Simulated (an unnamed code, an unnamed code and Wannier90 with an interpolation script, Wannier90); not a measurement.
## From a coarse GW mesh to bands everywhere: PbF2 (Aea2)

Aim: the G0W0 bands of PbF2 (Aea2) along the symmetry lines, with the gap off the mesh.

Calculated with the unnamed code; LDA, Wannier functions and G0W0, plane waves, PAW.

### 1. Starting point

It takes space group Aea2 (No. 41, orthorhombic). The conventional cell has a = 6.024 Å, b = 6.004 Å, c = 6.023 Å, α = 90.00°, β = 90.00°, γ = 90.00°. Pb has 6 F at 2.54 to 2.59 Å nearest. F has 3 Pb at 2.54 to 2.59 Å nearest. Farther neighbours and most contacts between anions are not listed.

Structure file:

```cif
data_structure
_symmetry_space_group_name_H-M 'Aea2'
_symmetry_Int_Tables_number 41
_cell_length_a 6.0241
_cell_length_b 6.0041
_cell_length_c 6.0226
_cell_angle_alpha 90.000
_cell_angle_beta 90.000
_cell_angle_gamma 90.000
_cell_volume 217.83
loop_
_atom_site_label
_atom_site_type_symbol
_atom_site_symmetry_multiplicity
_atom_site_Wyckoff_symbol
_atom_site_fract_x
_atom_site_fract_y
_atom_site_fract_z
_atom_site_occupancy
Pb1 Pb 4 a 0.50000 0.50000 0.47748 1
F1 F 8 b 0.76477 0.75747 0.21614 1
```

The cell and positions are those that the Materials Project relaxed with its own functionals (PBE, PBE+U or r2SCAN), kept fixed. This is not the form that PbF2 usually takes at ambient conditions. Spin-orbit coupling is left out unless a step names it. The default PAW set here is soft_2. Its files were made with PBE.

### 2. LDA bands

Levels along a band path, at the cheap level, show where the edges lie and whether the meshes to come will hold them.

This step: DFT, LDA, plane waves, PAW.

Input file input.yaml:

```yaml
crystal:
  lattice:
    - [6.024056, 0.0, 0.0]
    - [0.0, 3.00205, 3.011285]
    - [0.0, -3.00205, 3.011285]
  atoms:
    - { symbol: Pb, position: [0.5, 0.977479, 0.977479] }
    - { symbol: Pb, position: [0.0, 0.477479, 0.477479] }
    - { symbol: F, position: [0.764773, 0.973608, 0.458666] }
    - { symbol: F, position: [0.235227, 0.458666, 0.973608] }
    - { symbol: F, position: [0.735227, 0.473608, 0.958666] }
    - { symbol: F, position: [0.264773, 0.958666, 0.473608] }
kpoints:
  mp_grid: { grid: [4, 4, 4] }
  band_path:
    path:
      - [[0.0, 0.0, 0.0], [0.0, 0.5, 0.5], [0.0, 0.50153105, 0.49846895]]
      - [[0.0, 0.49846895, -0.49846895], [0.0, 0.0, 0.0], [0.5, 0.0, 0.0], [0.5, 0.49846895, -0.49846895]]
      - [[0.5, 0.50153105, 0.49846895], [0.5, 0.5, 0.5], [0.0, 0.5, 0.5]]
      - [[0.0, 0.0, 0.0], [0.0, 0.5, 0.0], [0.5, 0.5, 0.0], [0.5, 0.0, 0.0], [0.5, 0.5, 0.5]]
    npoints: 10
hamiltonian:
  xc: lda
scf:
  occupations: { method: fermi_dirac, width: 0.02 }
  n_extra_bands: 57
output:
  eigenvalues: true
  fatbands: true
  write_density: true
  write_potential: true
  elf: true
  volumetric_format: npy
```

Started as:

```sh
$ dft run input.yaml --threads 8 --pin off --max-ram 18432MiB --backend cpu --events-out ev --progress --plain --runs-dir out
```

Numbers of over 12 decimals in the logs are rounded to 6 here.

What it wrote:

```text
scf.n_extra_bands = 57 over 28 filled bands (N_el = 56.0): the run solves 85 bands
Engine: dft, aarch64-unknown-linux-gnu
Pseudopotentials: kind: paw
Pseudopotential: Pb, paw, valence charge 14, recommended cutoff 420 eV (normal), Pb.paw
Pseudopotential: F, paw, valence charge 7, recommended cutoff 420 eV (normal), F.paw
Functional definition: SPW92
  exchange = slater_x
  correlation = pw_c
Crystal: 6 atoms, lattice volume = 108.915 Å³
Basis set: ecut = 420 eV, 2145 PW (Γ)
Bands: 85, of which v1, the nominal top of the filled ones, is band 28 counted from 1 (27 counted from 0)
Symmetry: 4 space group operations
Space group: Aea2 (ITA 41), of the structure as read, at distance tolerance 4.8e-5 Å
k-points: 21 of 64 (time reversal used)
Non-local potential: Pb, projectors of the file, l = 0: 2, l = 1: 2, l = 2: 2, l = 3: 2
Non-local potential: F, projectors of the file, l = 0: 2, l = 1: 2, l = 2: 1
PAW form: soft (Blöchl's): semilocal exchange-correlation on the pseudo side does not see the compensation charge
PAW frozen core: Pb, regenerated for the run's functional, and the local potential with it (the file was generated under x = pbe(κ = 0.804, μ = 0.219515), c = pbe(β = 0.066725))
PAW frozen core: F, regenerated for the run's functional, and the local potential with it (the file was generated under x = pbe(κ = 0.804, μ = 0.219515), c = pbe(β = 0.066725))
PAW one-centre angular grid: Pb, 590 points (default); XC on 64 Gauss nodes
PAW one-centre angular grid: F, 110 points (default); XC on 64 Gauss nodes
Initial density: superposition of atomic densities (neutral atoms: chi_scale 0, normalization atom), corrected by the library's trained network
Initial wavefunctions: pseudopotential atomic-orbital guess
Functional: x = slater, c = lda
SCF iter   1: F=—  HF=-26382.343383 eV  |F-HF|=—  |Δ(HF+E_count)|=         —  Δρ=1.94e-2  dr2=3.20e-1  ethr=1.77e-3  ⟨swp⟩=6.1  Hψ=8828  notcnv=0  defer=777
preconditioner: auto → Resta (q_TF=auto, 2.442 Å⁻¹)  ε∞=1.7  [insulator: Δε(μ)=4.006 eV  Ē_g=31.755 eV  σ=0.020 eV  W_gap=1.00  n_scr=28 (ndim 8)  ℏωp=26.6 eV  f_vac=0.138  D(μ)=0.00/eV (n_scr^D=0)  ε∞_Penn≈1.7]
SCF iter   2: F=—  HF=-26382.276397 eV  |F-HF|=—  |Δ(HF+E_count)|=   6.70e-2  Δρ=1.05e-2  dr2=6.11e-2  ethr=5.72e-4  ⟨swp⟩=2.4  Hψ=2531  notcnv=0  defer=1042
SCF iter   3: F=—  HF=-26382.258981 eV  |F-HF|=—  |Δ(HF+E_count)|=   1.74e-2  Δρ=1.62e-3  dr2=1.66e-3  ethr=1.09e-4  ⟨swp⟩=2.1  Hψ=1400  notcnv=0  defer=1050
SCF iter   4: F=—  HF=-26382.258315 eV  |F-HF|=—  |Δ(HF+E_count)|=   6.66e-4  Δρ=2.80e-4  dr2=7.28e-5  ethr=2.97e-6  ⟨swp⟩=2.0  Hψ=1423  notcnv=0  defer=1050
SCF iter   5: F=—  HF=-26382.258307 eV  |F-HF|=—  |Δ(HF+E_count)|=   7.79e-6  Δρ=6.00e-5  dr2=4.03e-6  ethr=1.30e-7  ⟨swp⟩=2.3  Hψ=1024  notcnv=0  defer=1050
SCF iter   6: F=-26382.258306 eV  HF=-26382.258306 eV  |F-HF|=3.93e-8  |Δ(HF+E_count)|=   9.16e-7  Δρ=6.85e-6  dr2=6.01e-8  ethr=1.79e-10  ⟨swp⟩=14.2  Hψ=14247  notcnv=0
SCF 1 converged in 6 iterations: F = -26382.258306 eV  dr2 = 6.01e-8
[...]
NSCF: frozen V_eff on 114 k-points
SCF converged after 6 iterations
Free energy (F): -26382.258306 eV
Harris-Foulkes:  -26382.258306 eV  (|F-HF|=3.93e-8)
Internal energy: -26382.258306 eV  (E = F + TS)
E sigma→0 (E₀):  -26382.258306 eV
Fermi energy:    6.037801 eV
--- Per-component energies (eV) ---
  E_band       = -293.816461
  E_kinetic    = 1386.488385
  E_local      = -4610.276672  (includes V_loc(G=0)·N_el)
  E_nonlocal   = 1011.021564
  E_hartree    = 1756.806203
  E_xc         = -749.822880
  E_vxc        = -669.826204  (∫ρ·V_xc dr)
  E_paw        = -20945.245724  (= ΣΔE_a)
  E_vpaw       = -924.842877  (= ΣTr[D̂ρ^β])
  E_aug_tail   = 0.008063  (compensation charges beyond the density's cutoff)
  E_ewald      = -4231.534825
  E_core_change = 0.297580  (= ΣΔE_core)
  E_smearing   = -0.000000  (= −TS)
  E_closure    = -0.000000  (closes the sum)
  Σ components = -26382.258306   (vs F -26382.258306, Δ=0.00e0)
--- Band table (eV; the first three rows and the last of 21) ---
  k-point 0: bands = [... 24 lower, 2.5226, 2.5534, 2.6112, 3.7321, 8.1450, 10.4150, 10.4792, 10.4798, ... 53 higher]
  k-point 1: bands = [... 24 lower, 2.4091, 2.5447, 2.8763, 3.8533, 8.9583, 9.5091, 10.2970, 10.6979, ... 53 higher]
  k-point 2: bands = [... 24 lower, 2.4739, 2.4739, 3.6898, 3.6898, 9.1725, 9.1725, 10.3918, 10.3918, ... 53 higher]
  k-point 20: bands = [... 24 lower, 2.6130, 2.6130, 3.9066, 3.9066, 9.7199, 9.7199, 9.7275, 9.7275, ... 53 higher]
```

Run time: 17 s. Hardware: 8 threads of Arm Neoverse V2, shared host; peak memory 1.1 GiB; 2.2 min of CPU time.

Numbers from this step:

- filled bands: 28
- gap: 4.238 eV
- valence top at: A_0
- conduction bottom at: Γ
- least direct gap: 4.376 eV

The gap is indirect, with the least direct gap 0.14 eV higher.

The electronic bands at the labelled points (eV, zero at the top of the highest nominally filled band):

```csv
point,band 25,band 26,band 27,band 28,band 29,band 30,band 31,band 32
Γ,-1.38,-1.35,-1.30,-0.17,4.24,6.51,6.57,6.57
halfway,-1.42,-1.29,-0.88,-0.02,4.89,5.78,5.82,7.11
Y,-1.34,-1.33,-0.14,-0.13,4.24,4.25,7.46,7.55
halfway,-1.34,-1.33,-0.14,-0.13,4.24,4.25,7.46,7.55
C0,-1.34,-1.33,-0.14,-0.13,4.24,4.25,7.46,7.55
jump to Σ0,-1.34,-1.33,-0.14,-0.13,4.24,4.25,7.46,7.55
halfway,-1.41,-1.30,-0.88,-0.01,4.88,5.79,5.83,7.01
Γ,-1.38,-1.35,-1.30,-0.17,4.24,6.51,6.57,6.57
halfway,-1.47,-1.39,-1.35,-0.38,4.35,5.80,6.75,6.75
Z,-1.45,-1.45,-0.89,-0.89,4.86,4.86,7.13,7.13
halfway,-1.44,-1.44,-0.22,-0.22,5.27,5.27,6.49,6.49
A0,-1.29,-1.29,0.00,0.00,5.81,5.81,5.82,5.82
jump to E0,-1.29,-1.29,0.00,0.00,5.81,5.81,5.82,5.82
halfway,-1.29,-1.29,0.00,0.00,5.81,5.81,5.82,5.82
T,-1.29,-1.29,0.00,0.00,5.81,5.81,5.82,5.82
halfway,-1.31,-1.31,-0.07,-0.06,4.72,4.72,6.98,6.99
Y,-1.34,-1.33,-0.14,-0.13,4.24,4.25,7.46,7.55
jump to Γ,-1.38,-1.35,-1.30,-0.17,4.24,6.51,6.57,6.57
halfway,-1.50,-1.36,-1.03,-0.05,5.05,5.60,6.39,6.79
S,-1.43,-1.43,-0.22,-0.22,5.27,5.27,6.49,6.49
halfway,-1.65,-1.65,-0.11,-0.11,5.01,5.01,6.95,6.95
R,-1.90,-1.90,-0.02,-0.02,4.83,4.83,7.29,7.29
halfway,-1.73,-1.61,-0.40,-0.33,4.92,5.06,6.93,7.04
Z,-1.45,-1.45,-0.89,-0.89,4.86,4.86,7.13,7.13
halfway,-1.42,-1.42,-0.22,-0.22,5.28,5.28,6.48,6.48
T,-1.29,-1.29,0.00,0.00,5.81,5.81,5.82,5.82
```

Electrostatic potential energy in the ac plane of the conventional cell at fractional y = 0.243, with atoms of F within 0.2 Å of it. With pseudopotentials it is smooth inside the atoms' cores, unlike the true potential.

Values in eV, 9 rows by 16 columns, each cell a mean:
```
  8   8  10  10  10  10   8   7   7   8   9  10  10  10   9   8
 10  10   9  -3 -11  -2   9   9   9  10   9  -3 -10  -1   9  10
 10  10   1 -30 -37 -28   3  10  10  10   2 -29 -37 -27   3  10
  8   9   9   2  -5   3   9   9   9  10  10   2  -4   3   9   9
  6   7   9  10  11  10   9   8   7   8   9  10  10  10   8   7
  8   9   9   9   9  10  10   9   9   9  10   9   9  10   9   8
 10   9  -8 -30 -30  -7  10  10  10  10  -8 -30 -29  -7  10  10
 10  10  -4 -25 -25  -4  10  10  10   9  -4 -25 -24  -3  10  10
  8   9  10  10  10  10   9   7   7   8   9  10  10  10   9   8
```
Columns run along a (6.0 Å; values clipped at the 3rd and 97th percentile), rows up along c (6.0 Å), edges of the conventional cell, whose origin can differ from the input's. Atoms in or near the plane, at fractional coordinates: F at (0.76, 0.72), F at (0.24, 0.22), F at (0.74, 0.22), F at (0.26, 0.72).

ELF in the ac plane of the conventional cell at fractional y = 0.243, with atoms of F within 0.2 Å of it. It is the smooth field of the valence electrons, not physical close to the nuclei.

Values, 9 rows by 16 columns, each cell a mean:
```
0.12 0.07 0.06 0.11 0.14 0.11 0.08 0.13 0.16 0.10 0.06 0.11 0.14 0.11 0.07 0.10
0.04 0.14 0.46 0.70 0.73 0.67 0.41 0.12 0.05 0.13 0.44 0.69 0.73 0.68 0.42 0.12
0.04 0.27 0.70 0.76 0.62 0.76 0.68 0.23 0.04 0.26 0.70 0.76 0.63 0.76 0.66 0.22
0.07 0.11 0.36 0.62 0.68 0.60 0.34 0.10 0.05 0.11 0.37 0.62 0.68 0.59 0.32 0.10
0.18 0.11 0.06 0.07 0.09 0.07 0.06 0.11 0.13 0.08 0.05 0.07 0.09 0.07 0.08 0.15
0.09 0.12 0.28 0.44 0.45 0.29 0.11 0.06 0.07 0.11 0.29 0.45 0.44 0.28 0.11 0.08
0.08 0.43 0.74 0.72 0.72 0.75 0.43 0.08 0.08 0.43 0.75 0.72 0.73 0.75 0.42 0.07
0.07 0.39 0.72 0.74 0.74 0.71 0.37 0.07 0.08 0.37 0.71 0.74 0.75 0.72 0.38 0.07
0.09 0.10 0.21 0.35 0.34 0.20 0.09 0.11 0.12 0.11 0.20 0.33 0.34 0.21 0.09 0.08
```
Columns run along a (6.0 Å), rows up along c (6.0 Å), edges of the conventional cell, whose origin can differ from the input's. Atoms in or near the plane, at fractional coordinates: F at (0.76, 0.72), F at (0.24, 0.22), F at (0.74, 0.22), F at (0.26, 0.72).

### 3. Overlaps and projections on 8×8×8

This step: overlaps and projections of LDA states for Wannier90, plane waves, PAW.

input.yaml, the sections that differ from step 2:

```yaml
kpoints:
  mp_grid: { grid: [4, 4, 4] }
scf:
  occupations: { method: fixed }
  n_extra_bands: 57
output:
  wannier:
    kmesh: [8, 8, 8]
    projections: [{ species: F, l: p, shell: 2 }, { species: Pb, l: p, shell: 6 }]
    minimise: false
    seedname: w
    disentanglement: { window: [0.32, 13.95], frozen_window: [0.32, 10.95] }
# crystal, hamiltonian: as in step 2
```

What it wrote:

```text
[...]
Crystal: 6 atoms, lattice volume = 108.915 Å³
Basis set: ecut = 420 eV, 2145 PW (Γ)
Bands: 85, of which v1, the nominal top of the filled ones, is band 28 counted from 1 (27 counted from 0)
Symmetry: 4 space group operations
[...]
k-points: 21 of 64 (time reversal used)
[...]
--- Band table (eV; the first three rows and the last of 21) ---
  k-point 0: bands = [... 24 lower, 2.5226, 2.5534, 2.6112, 3.7321, 8.1450, 10.4150, 10.4792, 10.4798, ... 53 higher]
  k-point 1: bands = [... 24 lower, 2.4091, 2.5447, 2.8763, 3.8533, 8.9583, 9.5091, 10.2970, 10.6979, ... 53 higher]
  k-point 2: bands = [... 24 lower, 2.4739, 2.4739, 3.6898, 3.6898, 9.1725, 9.1725, 10.3918, 10.3918, ... 53 higher]
  k-point 20: bands = [... 24 lower, 2.6130, 2.6130, 3.9066, 3.9066, 9.7199, 9.7199, 9.7275, 9.7275, ... 53 higher]
[key lines of the parts left out:]
SCF converged after 6 iterations
Free energy (F): -26382.258306 eV
Fermi energy:    3.906610 eV
```

Run time: 19 s. Hardware: 8 threads; peak memory 2.1 GiB.

[end of part 1 of 3]

[Paths, hosts, dates, memory and timing lines, banners, echoed tables and standing remarks are left out of the program output.]

[Logs are printed without paths, hosts, clocks, repeated set-up lines and the standing remarks that a program may print on its own settings, such as how far it seeks lower states.]

[Runs of the session that timed out or met a known fault of the program may be left out.]

[Hosts, paths, dates, database ids (printed as entryN), source tags and the programs' standing remarks are cut or masked in the printed files.]
